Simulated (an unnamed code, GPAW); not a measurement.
# CuSe (model structure) sheet: optical absorption, part 3 of 3

Wanted: the polarisability per area and the absorbance of a CuSe (model structure) sheet. The cell was made here by substitution or stacking, whether or not such a phase is known. The cell is first relaxed with the unnamed code.

GPAW 26.7.0; DFT, revPBE, plane-wave PAW (GPAW data sets), scalar-relativistic, RPA, optical limit.

So far. Step 3 (Ground state): There are states at the Fermi level within the smearing, so the occupations stay smeared and the carriers get a Drude term.

## (5) Dielectric function, RPA (continued)

Absorbance of the free sheet against photon energy; read off at these points:

```
photon energy (eV)  E ∥ x (%)  E ∥ y (%)
              1.00       2.80       10.1
              1.50       2.07       6.02
              2.00       3.10       4.23
              2.10       3.16       4.04
              2.50       2.58       4.17
              3.00       1.99       7.76
              3.50       2.21       10.0
              4.00       4.31       10.3
              4.29       7.07       11.1
              4.50       8.28       9.89
              5.00       12.8       6.28
              5.50       11.5       8.56
              5.82       12.2       10.1
              6.00       12.1       9.26
              6.50       12.6       6.56
              7.00       13.5       7.89
              7.27       14.2       7.32
              7.50       12.6       7.15
              8.00       8.73       6.66
              8.50       8.75       5.55
              9.00       8.08       5.12
              9.50       6.84       4.22
             10.00       7.17       4.21
             10.50       7.09       4.69
             11.00       6.82       4.69
             11.50       6.18       4.30
             12.00       5.83       4.56
             12.50       5.82       4.66
             13.00       5.83       4.63
             13.50       5.59       4.49
             14.00       5.28       5.00
             14.50       5.29       4.56
             15.00       4.85       3.98
             15.50       4.74       4.13
             16.00       4.27       3.97
             16.50       4.14       3.88
             17.00       3.96       4.11
             17.50       4.10       5.14
             18.00       3.98       4.69
```

The Im polarisability per area by photon energy; read off at these points:

```
photon energy (eV)  E ∥ x (Å)  E ∥ y (Å)  E ∥ z (Å)
              1.00       4.53       18.0    0.00910
              1.50       2.21       6.74    0.00607
              2.00       2.51       3.48    0.00635
              2.50       1.66       2.73     0.0111
              3.00       1.07       4.41     0.0320
              3.22       1.01       5.53     0.0511
              3.50       1.01       5.01     0.0567
              4.00       1.77       4.55     0.0514
              4.50       3.16       3.85     0.0524
              5.00       4.63       2.11     0.0776
              5.50       3.72       2.68      0.100
              5.77       3.77       3.05      0.115
              6.00       3.61       2.68      0.110
              6.50       3.49       1.70     0.0888
              7.00       3.52       1.93     0.0725
              7.50       3.03       1.62     0.0683
              8.00       1.88       1.40     0.0848
              8.50       1.78       1.09      0.100
              9.00       1.54      0.944      0.124
              9.50       1.22      0.729      0.160
             10.00       1.21      0.692      0.190
             10.50       1.14      0.737      0.199
             11.00       1.05      0.704      0.221
             11.50      0.902      0.614      0.236
             12.00      0.811      0.626      0.268
             12.50      0.778      0.615      0.306
             13.00      0.750      0.587      0.326
             13.50      0.690      0.548      0.354
             14.00      0.626      0.591      0.357
             14.50      0.606      0.518      0.383
             15.00      0.534      0.434      0.408
             15.50      0.505      0.436      0.469
             16.00      0.438      0.406      0.495
             16.50      0.411      0.385      0.550
             17.00      0.382      0.396      0.605
             17.50      0.384      0.487      0.622
             18.00      0.362      0.430      0.659
```

The Re polarisability per area by photon energy:

```
photon energy (eV)  E ∥ x (Å)  E ∥ y (Å)  E ∥ z (Å)
               1.0      -5.53      -31.4      0.455
               1.5     -0.837      -14.1      0.457
               2.0      0.525      -6.62      0.466
               2.5      0.542      -2.25      0.479
               3.0       1.32      0.226      0.498
               3.5       2.23      -1.25      0.480
               4.0       3.32      -1.70      0.476
               4.5       3.00      -2.90      0.487
               5.0       1.65      -2.00      0.507
               5.5      0.924     -0.896      0.492
               6.0      0.333      -1.98      0.460
               6.5    -0.0714      -1.61      0.459
               7.0     -0.343      -1.33      0.471
               7.5      -1.56      -1.40      0.497
               8.0      -1.39      -1.48      0.523
               8.5      -1.13      -1.32      0.540
               9.0      -1.08      -1.23      0.562
               9.5      -1.00      -1.06      0.572
              10.0     -0.784     -0.865      0.560
              10.5     -0.809     -0.732      0.565
              11.0     -0.857     -0.759      0.571
              11.5     -0.794     -0.700      0.586
              12.0     -0.763     -0.629      0.592
              12.5     -0.645     -0.606      0.589
              13.0     -0.681     -0.607      0.575
              13.5     -0.666     -0.549      0.574
              14.0     -0.635     -0.546      0.566
              14.5     -0.647     -0.609      0.578
              15.0     -0.604     -0.558      0.602
              15.5     -0.606     -0.511      0.589
              16.0     -0.575     -0.493      0.595
              16.5     -0.528     -0.452      0.587
              17.0     -0.507     -0.392      0.565
              17.5     -0.473     -0.449      0.538
              18.0     -0.497     -0.521      0.514
```

The Im polarisability per area (E ∥ x) has a distinct peak at 4.98 eV.

## (6) Outcome

```yaml
strongest_absorbance_peak: 7.26 eV
peak_absorbance: 14.2 %
```

In words: At this level (revPBE, RPA) the CuSe sheet is metallic or nearly so and absorbs 3.0 % of green light at normal incidence (E ∥ x). In the base run the highest peak of the absorbance, the carriers’ rise at the lowest energies apart, is 14.2 % of normally incident light, at 7.26 eV (E ∥ x, up to 18 eV). The carriers' damping of 0.2 eV is typed, not computed; it shapes the response at the lowest energies. The run has no spin polarisation; magnetic order or correlation, untested here, could change the spectrum. The sum runs over mesh points, so small or evenly spaced maxima can still be ripples of the mesh. The curves end at 18 eV, about where the summed bands run out. GPAW gives the polarisability directly, with the Coulomb interaction cut off across the sheet. In this version of GPAW the matrix elements of the optical limit are incomplete, which can lower ε − 1 by up to a tenth where first-row anions or d states rule, and shift it by more in d metals. GPAW's carrier term has the form −ωp²/(ω + i·rate)², which damps like twice the rate and fails at low energy, so the curves leave the lowest energies out.

Measured cost of this study's runs, whether or not they are used above (revPBE, CuSe, 4 atoms), all on 1 thread of Arm Neoverse V2, shared host:

| program | run | k-mesh | cutoff | local-field cutoff | wall time |
| --- | --- | --- | --- | --- | --- |
| unnamed code | cell relaxation | 6×8×1 | 420 eV | – | 2 min |

Each time is that of one step. Some steps read the files of earlier runs, which need not all be listed here.

[Machine, clock and banner lines and Python warnings are left out of the logs.]

[Logs are printed without paths, hosts, clocks, repeated set-up lines and the standing remarks that a program may print on its own settings, such as how far it seeks lower states.]

[Hosts, paths, dates, database ids (printed as entryN), source tags and the programs' standing remarks are cut or masked in the printed files.]
